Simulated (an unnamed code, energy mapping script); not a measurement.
**LaCrSb3: exchange couplings from total energies**

How strongly do the moments of LaCrSb3 couple under PBEsol? The plan is to run several orders and fit a Heisenberg model.

Method: PBEsol; plane waves, collinear spin, no spin–orbit coupling, in the unnamed code.

In doubt: warnings of the run leave room for a lower electronic state (steps 2, 3, 4, 5, 6, 7), so energies may not be the lowest and differences between runs may mislead.

## (1) Set-up

It takes space group Pbcm (No. 57, orthorhombic). Conventional cell: a = 13.383 Å, b = 6.219 Å, c = 6.324 Å, α = 90.00°, β = 90.00°, γ = 90.00°. La has 9 Sb at 3.33 to 3.40 Å and 2 Cr at 3.70 Å nearest. Nearest to Cr lie 6 Sb at 2.74 to 2.79 Å and 2 Cr at 3.16 Å and 2 La at 3.70 Å. Sb has 4 Cr at 2.74 to 2.75 Å and 1 Sb at 3.20 Å and 1 La at 3.37 Å nearest. Sb has 2 Cr at 2.79 Å and 1 Sb at 3.20 Å and 4 La at 3.33 to 3.40 Å nearest. Sb has 4 Sb at 3.11 to 3.16 Å and 4 La at 3.37 Å nearest. Farther neighbours are not listed.

The cell comes from a database of computed structures, and need not be the one that the compound takes in experiment.

No correction acts on the open shell here, which makes this the cheap baseline.

## (2) Run 1 (parallel; cell A, 20 atoms)

The parallel order is the zero of energy for this cell and mesh.

Contents of input.yaml:

```yaml
crystal:
  lattice:
    - [0.0, 6.2188672, 0.0]
    - [0.0, 0.0, 6.32443647]
    - [13.38310124, 0.0, 0.0]
  atoms:
    - { symbol: La, position: [0.50410254, 0.25, 0.68948235] }
    - { symbol: La, position: [0.49589746, 0.75, 0.31051765] }
    - { symbol: La, position: [0.99589746, 0.75, 0.68948235] }
    - { symbol: La, position: [0.00410254, 0.25, 0.31051765] }
    - { symbol: Cr, position: [0.75, 0.5, 0.09043466], spin: 2.5 }
    - { symbol: Cr, position: [0.25, 0.0, 0.90956534], spin: 2.5 }
    - { symbol: Cr, position: [0.25, 0.5, 0.90956534], spin: 2.5 }
    - { symbol: Cr, position: [0.75, 0.0, 0.09043466], spin: 2.5 }
    - { symbol: Sb, position: [0.60626274, 0.25, 0.93673388] }
    - { symbol: Sb, position: [0.39373726, 0.75, 0.06326612] }
    - { symbol: Sb, position: [0.89373726, 0.75, 0.93673388] }
    - { symbol: Sb, position: [0.10626274, 0.25, 0.06326612] }
    - { symbol: Sb, position: [0.999794865, 0.25, 0.78308877] }
    - { symbol: Sb, position: [0.000205135, 0.75, 0.21691123] }
    - { symbol: Sb, position: [0.500205135, 0.75, 0.78308877] }
    - { symbol: Sb, position: [0.499794865, 0.25, 0.21691123] }
    - { symbol: Sb, position: [0.75, 0.5, 0.49854842] }
    - { symbol: Sb, position: [0.25, 0.0, 0.50145158] }
    - { symbol: Sb, position: [0.25, 0.5, 0.50145158] }
    - { symbol: Sb, position: [0.75, 0.0, 0.49854842] }
magnetization:
  spin_polarized: true
kpoints:
  mp_grid: { grid: [7, 7, 4] }
hamiltonian:
  xc: pbesol
scf:
  occupations: { method: fermi_dirac, width: 0.1 }
output:
  eigenvalues: true
```

Run with:

```console
> dft run input.yaml --threads 8 --pin off --max-ram 61440MiB --backend cuda --events-out ev --progress --plain --runs-dir out
```

Numbers of over 12 decimals in the logs are rounded to 6 here.

What it wrote:

```text
Engine: dft, aarch64-unknown-linux-gnu
Pseudopotentials: kind: paw
Pseudopotential: La, paw, valence charge 11, recommended cutoff 420 eV (normal), La.paw
Pseudopotential: Cr, paw, valence charge 14, recommended cutoff 420 eV (normal), Cr.paw
Pseudopotential: Sb, paw, valence charge 15, recommended cutoff 420 eV (normal), Sb.paw
Functional definition: PBEsol
  exchange = pbesol_x
  correlation = pbesol_c
[...]
Crystal: 20 atoms, lattice volume = 526.368 Å³
Basis set: ecut = 420 eV, 10289 PW (Γ)
Bands: 174, of which v1, the nominal top of the filled ones, is band 140 counted from 1 (139 counted from 0)
Symmetry: 8 space group operations
Space group: Pbcm (ITA 57), of the structure as read, at distance tolerance 8.1e-5 Å
Magnetic group: BNS 57.377 (UNI 475), of the structure as read, at distance tolerance 8.1e-5 Å
k-points: 48 of 196
Non-local potential: La, projectors of the file, l = 0: 3, l = 1: 2, l = 2: 2, l = 3: 3
Non-local potential: Cr, projectors of the file, l = 0: 3, l = 1: 2, l = 2: 3, l = 3: 1
Non-local potential: Sb, projectors of the file, l = 0: 2, l = 1: 2, l = 2: 2, l = 3: 2
PAW form: soft (Blöchl's): semilocal exchange-correlation on the pseudo side does not see the compensation charge
PAW frozen core: La, regenerated for the run's functional, and the local potential with it (the file was generated under x = pbe(κ = 0.804, μ = 0.219515), c = pbe(β = 0.066725))
PAW frozen core: Cr, regenerated for the run's functional, and the local potential with it (the file was generated under x = pbe(κ = 0.804, μ = 0.219515), c = pbe(β = 0.066725))
PAW frozen core: Sb, regenerated for the run's functional, and the local potential with it (the file was generated under x = pbe(κ = 0.804, μ = 0.219515), c = pbe(β = 0.066725))
PAW one-centre angular grid: La, 590 points (default); XC on 64 Gauss nodes
PAW one-centre angular grid: Cr, 590 points (default); XC on 64 Gauss nodes
PAW one-centre angular grid: Sb, 590 points (default); XC on 64 Gauss nodes
Initial density: superposition of atomic densities (chi_scale 0.1, normalization cell, long waves kept (reshape's long-wave potential 0.96 eV rms))
Starting moments: Σ|m| = 10 μB on 4 of 20 sites
Initial wavefunctions: pseudopotential atomic-orbital guess
[...]
Functional: x = pbesol(κ = 0.804, μ = 0.123457), c = pbesol(β = 0.046)
SCF iter   1: F=—  HF=-114898.091658 eV  |F-HF|=—  |Δ(HF+E_count)|=         —  Δρ=1.89e-1 (↑1.89e-1 ↓1.13e-1)  dr2=1.80e3  dr2_m=1.26e1  M=4.111 μB ∫|m|=4.162 μB  β_m=0.30  ethr=3.10e-3  ⟨swp⟩=6.7  Hψ=61501  notcnv=0
Mixer restart at iter 1: flushing history
preconditioner: auto → Kerker (q_TF=auto, 2.456 Å⁻¹)  [metal: Δε(μ)=0.000 eV  Ē_g=4.217 eV  σ=0.100 eV  W_gap=0.00  n_scr=146 (ndim 8)  ℏωp=15.9 eV  f_vac=0.000  D(μ)=76.86/eV (n_scr^D=1192)]
spin=Collinear: Kerker preconditioning applied to the charge; magnetization (m = ρ↑ − ρ↓) channel mixes plain (no charge-response kernel on spin).
SCF iter   2: F=—  HF=-114958.130814 eV  |F-HF|=—  |Δ(HF+E_count)|=    6.00e1  Δρ=7.49e-2 (↑7.49e-2 ↓4.20e-2)  dr2=1.07e2  dr2_m=1.08e1  M=12.718 μB ∫|m|=13.845 μB  β_m=0.27  ethr=3.10e-3  ⟨swp⟩=17.5  Hψ=131298  notcnv=1  defer=140
SCF iter   3: F=—  HF=-114953.750473 eV  |F-HF|=—  |Δ(HF+E_count)|=    4.38e0  Δρ=3.70e-2 (↑3.70e-2 ↓2.74e-2)  dr2=7.26e1  dr2_m=2.21e0  M=10.989 μB ∫|m|=12.317 μB  β_m=0.44  ethr=3.10e-3  ⟨swp⟩=5.2  Hψ=39945  notcnv=0  defer=442
SCF iter   4: F=—  HF=-114948.735708 eV  |F-HF|=—  |Δ(HF+E_count)|=    5.01e0  Δρ=9.89e-3 (↑9.89e-3 ↓6.10e-3)  dr2=1.41e1  dr2_m=5.76e-2  M=10.464 μB ∫|m|=12.142 μB  β_m=0.44  ethr=3.10e-3  ⟨swp⟩=15.7  Hψ=108757  notcnv=0  defer=252
SCF iter   5: F=—  HF=-114949.098106 eV  |F-HF|=—  |Δ(HF+E_count)|=   3.62e-1  Δρ=6.99e-3 (↑6.99e-3 ↓5.79e-3)  dr2=3.47e0  dr2_m=1.11e-2  M=10.381 μB ∫|m|=12.626 μB  β_m=0.65  ethr=3.10e-3  ⟨swp⟩=11.3  Hψ=60806  notcnv=0  defer=129
SCF iter   6: F=—  HF=-114948.736465 eV  |F-HF|=—  |Δ(HF+E_count)|=   3.62e-1  Δρ=2.73e-3 (↑2.73e-3 ↓2.32e-3)  dr2=4.83e-1  dr2_m=3.49e-3  M=10.597 μB ∫|m|=13.168 μB  β_m=0.65  ethr=1.24e-3  ⟨swp⟩=8.4  Hψ=37694  notcnv=0  defer=199
[...]
SCF 1 converged in 16 iterations: F = -114948.682529 eV  dr2 = 4.97e-9
[...]
SCF converged after 16 iterations
[...]
k-point 2 ↑: bands = ["-60.7477", "-60.7476", "-60.7437", "-60.7436", "-32.2752", "-32.2751", "-32.2471", "-32.2459", "-32.2419", "-32.2406", "-32.2390", "-32.2379", "-32.2184", "-32.2166", "-32.1949", "-32.1938", "-21.2089", "-21.2083", "-21.1917", "-21.1917", "-17.2614", "-17.2228", "-17.2176", "-17.2144", "-17.2120", "-17.2114", "-17.2075", "-17.2036", "-17.1989", "-17.1960", "-17.1945", "-17.1938", "-17.1914",  [...]
  k-point 47 ↓: bands = ["-58.0280", "-58.0280", "-58.0270", "-58.0270", "-29.5959", "-29.5959", "-29.5828", "-29.5827", "-29.5486", "-29.5483", "-29.5473", "-29.5469", "-29.5317", "-29.5311", "-29.5296", "-29.5291", "-21.2028", "-21.2027", "-21.2019", "-21.2019", "-17.2470", "-17.2460", "-17.2456", "-17.2447", "-17.2331", "-17.2323", "-17.2307", "-17.2290", "-17.2175", "-17.2167", "-17.2164", "-17.2159", "-17.1841", [...]
```

Wall time 10 s (1 × NVIDIA GB200 with 8 threads of Arm Neoverse V2, shared host); peak memory 1.5 GiB; 55 s of CPU time.

Spin moment in the sphere by atom:

```
atom  spin moment in the sphere (μB)
 La1                            0.00
 La2                            0.00
 La3                            0.00
 La4                            0.00
 Cr5                            2.67
 Cr6                            2.67
 Cr7                            2.67
 Cr8                            2.67
 Sb9                           -0.10
Sb10                           -0.10
Sb11                           -0.10
Sb12                           -0.10
Sb13                           -0.07
Sb14                           -0.07
Sb15                           -0.07
Sb16                           -0.07
Sb17                            0.00
Sb18                            0.00
Sb19                            0.00
Sb20                            0.00
```

The run ends ferromagnetic.

## (3) Order 2: compensated ++−−, cell A of 20 atoms

This order reverses 2 of the 2 neighbours at 3.16 Å, 2 of the 2 neighbours at 3.94 Å and 0 of the 4 neighbours at 5.05 Å, counted for an average magnetic atom.

input.yaml: that of step 2 with these lines changed.

```diff
@@ -12,4 +12,4 @@
     - { symbol: Cr, position: [0.25, 0.0, 0.90956534], spin: 2.5 }
-    - { symbol: Cr, position: [0.25, 0.5, 0.90956534], spin: 2.5 }
-    - { symbol: Cr, position: [0.75, 0.0, 0.09043466], spin: 2.5 }
+    - { symbol: Cr, position: [0.25, 0.5, 0.90956534], spin: -2.5 }
+    - { symbol: Cr, position: [0.75, 0.0, 0.09043466], spin: -2.5 }
     - { symbol: Sb, position: [0.60626274, 0.25, 0.93673388] }
```

What it wrote:

```text
[...]
Crystal: 20 atoms, lattice volume = 526.368 Å³
Basis set: ecut = 420 eV, 10289 PW (Γ)
Bands: 174, of which v1, the nominal top of the filled ones, is band 140 counted from 1 (139 counted from 0)
Symmetry: 4 space group operations
[...]
k-points: 48 of 196 (time reversal used)
[...]
Starting moments: Σ|m| = 10 μB on 4 of 20 sites
Starting magnetic order: antiferromagnet; an inversion exchanges its spin sublattices: spin-degenerate at every k-point
[...]
SCF iter   1: F=—  HF=-114899.182979 eV  |F-HF|=—  |Δ(HF+E_count)|=         —  Δρ=1.52e-1 (↑1.52e-1 ↓1.52e-1)  dr2=1.68e3  dr2_m=1.28e1  M=-0.000 μB ∫|m|=2.709 μB  β_m=0.30  ethr=3.10e-3  ⟨swp⟩=6.6  Hψ=61783  notcnv=0
[...]
SCF iter   5: F=—  HF=-114948.952803 eV  |F-HF|=—  |Δ(HF+E_count)|=   3.27e-1  Δρ=6.39e-3 (↑6.39e-3 ↓6.38e-3)  dr2=3.14e0  dr2_m=2.63e-2  M=0.001 μB ∫|m|=12.553 μB  β_m=0.66  ethr=3.10e-3  ⟨swp⟩=10.4  Hψ=48718  notcnv=0  defer=169
[...]
SCF 1 converged in 18 iterations: F = -114948.565423 eV  dr2 = 1.49e-8
[...]
SCF converged after 18 iterations
[...]
```

The job ended after 14 s (1 × NVIDIA GB200 with 8 threads; peak memory 1.5 GiB).

Spin moment in the sphere by atom:

```
atom  spin moment in the sphere (μB)
 La1                            0.00
 La2                            0.00
 La3                            0.00
 La4                            0.00
 Cr5                            2.65
 Cr6                            2.65
 Cr7                           -2.65
 Cr8                           -2.65
 Sb9                            0.00
Sb10                            0.00
Sb11                            0.00
Sb12                            0.00
Sb13                            0.00
Sb14                            0.00
Sb15                            0.00
Sb16                            0.00
Sb17                            0.01
Sb18                            0.01
Sb19                           -0.01
Sb20                           -0.01
```

The run ends antiferromagnetic, 31.19 meV a magnetic atom above the parallel order of its cell (energies taken at zero occupation width, not the printed F).

## (4) Run 3 (compensated +−−+; cell A, 20 atoms)

This order reverses 0 of the 2 neighbours at 3.16 Å, 2 of the 2 neighbours at 3.94 Å and 4 of the 4 neighbours at 5.05 Å, counted for an average magnetic atom.

input.yaml: that of step 3 with these lines changed.

```diff
@@ -11,5 +11,5 @@
     - { symbol: Cr, position: [0.75, 0.5, 0.09043466], spin: 2.5 }
-    - { symbol: Cr, position: [0.25, 0.0, 0.90956534], spin: 2.5 }
+    - { symbol: Cr, position: [0.25, 0.0, 0.90956534], spin: -2.5 }
     - { symbol: Cr, position: [0.25, 0.5, 0.90956534], spin: -2.5 }
-    - { symbol: Cr, position: [0.75, 0.0, 0.09043466], spin: -2.5 }
+    - { symbol: Cr, position: [0.75, 0.0, 0.09043466], spin: 2.5 }
     - { symbol: Sb, position: [0.60626274, 0.25, 0.93673388] }
```

What it wrote:

```text
[...]
Crystal: 20 atoms, lattice volume = 526.368 Å³
Basis set: ecut = 420 eV, 10289 PW (Γ)
Bands: 174, of which v1, the nominal top of the filled ones, is band 140 counted from 1 (139 counted from 0)
Symmetry: 4 space group operations
[...]
k-points: 48 of 196 (time reversal used)
[...]
Starting moments: Σ|m| = 10 μB on 4 of 20 sites
[...]
SCF iter  19: F=-114948.155772 eV  HF=-114948.155772 eV  |F-HF|=1.08e-8  |Δ(HF+E_count)|=   1.43e-9  Δρ=6.75e-7 (↑6.75e-7 ↓4.69e-7)  dr2=1.12e-8  dr2_m=3.01e-10  M=0.000 μB ∫|m|=11.714 μB  ethr=9.18e-12  ⟨swp⟩=1.2  Hψ=34496  notcnv=0
SCF 1 converged in 19 iterations: F = -114948.155772 eV  dr2 = 1.12e-8
[...]
Starting moments: Σ|m| = 10 μB on 4 of 20 sites; this step starts from the density that it was given
[...]
SCF converged after 19 iterations
[...]
```

Elapsed: 41 s, on 1 × NVIDIA GB200 with 8 threads; peak memory 9.5 GiB.

The run ends antiferromagnetic, 147.85 meV a magnetic atom above the parallel order of its cell (energies taken at zero occupation width, not the printed F).

## (5) Run 4 (compensated +−+−; cell A, 20 atoms)

This order reverses 2 of the 2 neighbours at 3.16 Å, 0 of the 2 neighbours at 3.94 Å and 4 of the 4 neighbours at 5.05 Å, counted for an average magnetic atom.

input.yaml: that of step 4 with these lines changed.

```diff
@@ -12,4 +12,4 @@
     - { symbol: Cr, position: [0.25, 0.0, 0.90956534], spin: -2.5 }
-    - { symbol: Cr, position: [0.25, 0.5, 0.90956534], spin: -2.5 }
-    - { symbol: Cr, position: [0.75, 0.0, 0.09043466], spin: 2.5 }
+    - { symbol: Cr, position: [0.25, 0.5, 0.90956534], spin: 2.5 }
+    - { symbol: Cr, position: [0.75, 0.0, 0.09043466], spin: -2.5 }
     - { symbol: Sb, position: [0.60626274, 0.25, 0.93673388] }
```

What it wrote:

```text
[...]
Crystal: 20 atoms, lattice volume = 526.368 Å³
Basis set: ecut = 420 eV, 10289 PW (Γ)
Bands: 174, of which v1, the nominal top of the filled ones, is band 140 counted from 1 (139 counted from 0)
Symmetry: 4 space group operations
[...]
k-points: 75 of 196
[...]
Starting moments: Σ|m| = 10 μB on 4 of 20 sites
[...]
SCF iter   5: F=—  HF=-114949.070600 eV  |F-HF|=—  |Δ(HF+E_count)|=   2.12e-1  Δρ=7.33e-3 (↑7.33e-3 ↓7.33e-3)  dr2=3.60e0  dr2_m=6.31e-2  M=0.000 μB ∫|m|=12.962 μB  β_m=0.65  ethr=3.10e-3  ⟨swp⟩=10.6  Hψ=75425  notcnv=0  defer=232
[...]
SCF 1 converged in 18 iterations: F = -114948.630177 eV  dr2 = 9.93e-9
[...]
SCF converged after 18 iterations
[...]
```

The job ended after 18 s (1 × NVIDIA GB200 with 8 threads; peak memory 1.6 GiB).

The run ends antiferromagnetic, 21.75 meV a magnetic atom above the parallel order of its cell (energies taken at zero occupation width, not the printed F).

## (6) Run 5 (uncompensated +++−; cell A, 20 atoms)

This order reverses 1 of the 2 neighbours at 3.16 Å, 1 of the 2 neighbours at 3.94 Å and 2 of the 4 neighbours at 5.05 Å, counted for an average magnetic atom.

input.yaml: that of step 5 with these lines changed.

```diff
@@ -11,3 +11,3 @@
     - { symbol: Cr, position: [0.75, 0.5, 0.09043466], spin: 2.5 }
-    - { symbol: Cr, position: [0.25, 0.0, 0.90956534], spin: -2.5 }
+    - { symbol: Cr, position: [0.25, 0.0, 0.90956534], spin: 2.5 }
     - { symbol: Cr, position: [0.25, 0.5, 0.90956534], spin: 2.5 }
```

What it wrote:

```text
[...]
Crystal: 20 atoms, lattice volume = 526.368 Å³
Basis set: ecut = 420 eV, 10289 PW (Γ)
Bands: 174, of which v1, the nominal top of the filled ones, is band 140 counted from 1 (139 counted from 0)
Symmetry: 2 space group operations
[...]
k-points: 75 of 196 (time reversal used)
[...]
Starting moments: Σ|m| = 10 μB on 4 of 20 sites
[...]
SCF iter   1: F=—  HF=-114899.231895 eV  |F-HF|=—  |Δ(HF+E_count)|=         —  Δρ=1.71e-1 (↑1.71e-1 ↓1.33e-1)  dr2=1.72e3  dr2_m=1.27e1  M=2.031 μB ∫|m|=3.286 μB  β_m=0.30  ethr=3.10e-3  ⟨swp⟩=6.5  Hψ=95655  notcnv=0
[...]
SCF iter   6: F=—  HF=-114948.546127 eV  |F-HF|=—  |Δ(HF+E_count)|=   3.69e-1  Δρ=2.74e-3 (↑2.23e-3 ↓2.74e-3)  dr2=4.07e-1  dr2_m=9.36e-3  M=5.382 μB ∫|m|=12.995 μB  β_m=0.65  ethr=1.20e-3  ⟨swp⟩=8.2  Hψ=55534  notcnv=0  defer=896
[...]
SCF 1 converged in 21 iterations: F = -114948.512877 eV  dr2 = 6.82e-9
[...]
SCF converged after 21 iterations
[...]
```

Wall time 26 s (1 × NVIDIA GB200 with 8 threads); peak memory 1.7 GiB; 2.6 min of CPU time.

The run ends ferrimagnetic, 47.35 meV a magnetic atom above the parallel order of its cell (energies taken at zero occupation width, not the printed F).

## (7) Run 6 (parallel; cell B, 40 atoms)

The parallel order again, as the reference for this cell.

Contents of input.yaml:

```yaml
crystal:
  lattice:
    - [0.0, 0.0, -6.32443647]
    - [0.0, -12.4377344, 0.0]
    - [-13.38310124, 0.0, 0.0]
  atoms:
    - { symbol: La, position: [0.75, 0.24794873, 0.31051765] }
    - { symbol: La, position: [0.75, 0.74794873, 0.31051765] }
    - { symbol: La, position: [0.25, 0.25205127, 0.68948235] }
    - { symbol: La, position: [0.25, 0.75205127, 0.68948235] }
    - { symbol: La, position: [0.25, 0.00205127, 0.31051765] }
    - { symbol: La, position: [0.25, 0.50205127, 0.31051765] }
    - { symbol: La, position: [0.75, 0.49794873, 0.68948235] }
    - { symbol: La, position: [0.75, 0.99794873, 0.68948235] }
    - { symbol: Cr, position: [0.5, 0.125, 0.90956534], spin: 2.5 }
    - { symbol: Cr, position: [0.5, 0.625, 0.90956534], spin: 2.5 }
    - { symbol: Cr, position: [0.0, 0.375, 0.09043466], spin: 2.5 }
    - { symbol: Cr, position: [0.0, 0.875, 0.09043466], spin: 2.5 }
    - { symbol: Cr, position: [0.5, 0.375, 0.09043466], spin: 2.5 }
    - { symbol: Cr, position: [0.5, 0.875, 0.09043466], spin: 2.5 }
    - { symbol: Cr, position: [0.0, 0.125, 0.90956534], spin: 2.5 }
    - { symbol: Cr, position: [0.0, 0.625, 0.90956534], spin: 2.5 }
    - { symbol: Sb, position: [0.75, 0.19686863, 0.06326612] }
    - { symbol: Sb, position: [0.75, 0.69686863, 0.06326612] }
    - { symbol: Sb, position: [0.25, 0.30313137, 0.93673388] }
    - { symbol: Sb, position: [0.25, 0.80313137, 0.93673388] }
    - { symbol: Sb, position: [0.25, 0.05313137, 0.06326612] }
    - { symbol: Sb, position: [0.25, 0.55313137, 0.06326612] }
    - { symbol: Sb, position: [0.75, 0.44686863, 0.93673388] }
    - { symbol: Sb, position: [0.75, 0.94686863, 0.93673388] }
    - { symbol: Sb, position: [0.75, 0.000102567, 0.21691123] }
    - { symbol: Sb, position: [0.75, 0.500102568, 0.21691123] }
    - { symbol: Sb, position: [0.25, 0.499897432, 0.78308877] }
    - { symbol: Sb, position: [0.25, 0.999897432, 0.78308877] }
    - { symbol: Sb, position: [0.25, 0.249897433, 0.21691123] }
    - { symbol: Sb, position: [0.25, 0.749897433, 0.21691123] }
    - { symbol: Sb, position: [0.75, 0.250102568, 0.78308877] }
    - { symbol: Sb, position: [0.75, 0.750102568, 0.78308877] }
    - { symbol: Sb, position: [0.5, 0.125, 0.50145158] }
    - { symbol: Sb, position: [0.5, 0.625, 0.50145158] }
    - { symbol: Sb, position: [0.0, 0.375, 0.49854842] }
    - { symbol: Sb, position: [0.0, 0.875, 0.49854842] }
    - { symbol: Sb, position: [0.5, 0.375, 0.49854842] }
    - { symbol: Sb, position: [0.5, 0.875, 0.49854842] }
    - { symbol: Sb, position: [0.0, 0.125, 0.50145158] }
    - { symbol: Sb, position: [0.0, 0.625, 0.50145158] }
magnetization:
  spin_polarized: true
kpoints:
  mp_grid: { grid: [7, 4, 4] }
hamiltonian:
  xc: pbesol
scf:
  occupations: { method: fermi_dirac, width: 0.1 }
output:
  eigenvalues: true
```

What it wrote:

```text
[...]
Crystal: 40 atoms, lattice volume = 1052.737 Å³
Basis set: ecut = 420 eV, 20565 PW (Γ)
Bands: 348, of which v1, the nominal top of the filled ones, is band 280 counted from 1 (279 counted from 0)
Symmetry: 16 space group operations
[...]
k-points: 36 of 112
[...]
Starting moments: Σ|m| = 20 μB on 8 of 40 sites
[...]
SCF iter   1: F=—  HF=-229797.036975 eV  |F-HF|=—  |Δ(HF+E_count)|=         —  Δρ=1.89e-1 (↑1.89e-1 ↓1.12e-1)  dr2=3.58e3  dr2_m=2.51e1  M=8.358 μB ∫|m|=8.456 μB  β_m=0.30  ethr=3.10e-3  ⟨swp⟩=6.8  Hψ=92337  notcnv=0
[...]
SCF iter   6: F=—  HF=-229897.464486 eV  |F-HF|=—  |Δ(HF+E_count)|=   7.37e-1  Δρ=2.71e-3 (↑2.71e-3 ↓2.35e-3)  dr2=1.01e0  dr2_m=6.50e-3  M=21.187 μB ∫|m|=26.354 μB  β_m=0.65  ethr=1.25e-3  ⟨swp⟩=9.3  Hψ=60340  notcnv=0  defer=368
[...]
SCF 1 converged in 17 iterations: F = -229897.352151 eV  dr2 = 1.37e-8
[...]
SCF converged after 17 iterations
[...]
```

The job ended after 29 s (1 × NVIDIA GB200 with 8 threads; peak memory 2.3 GiB; 3 min of CPU time).

The run ends ferromagnetic. For each magnetic atom its energy differs from the parallel run of the first cell by 1.58 meV, an error that one common reference would have brought in.

(Part 1 of 2 ends here.)

[Logs and program files are shortened in this print: banners, set-up blocks, solver, clock and traceback lines can be left out without a mark of their own.]

[Logs are printed without paths, hosts, clocks, repeated set-up lines and the standing remarks that a program may print on its own settings, such as how far it seeks lower states.]

[Hosts, paths, dates, database ids (printed as entryN), source tags and the programs' standing remarks are cut or masked in the printed files.]

[Where a cell is said to come from a database of computed structures, the database is the Materials Project.]
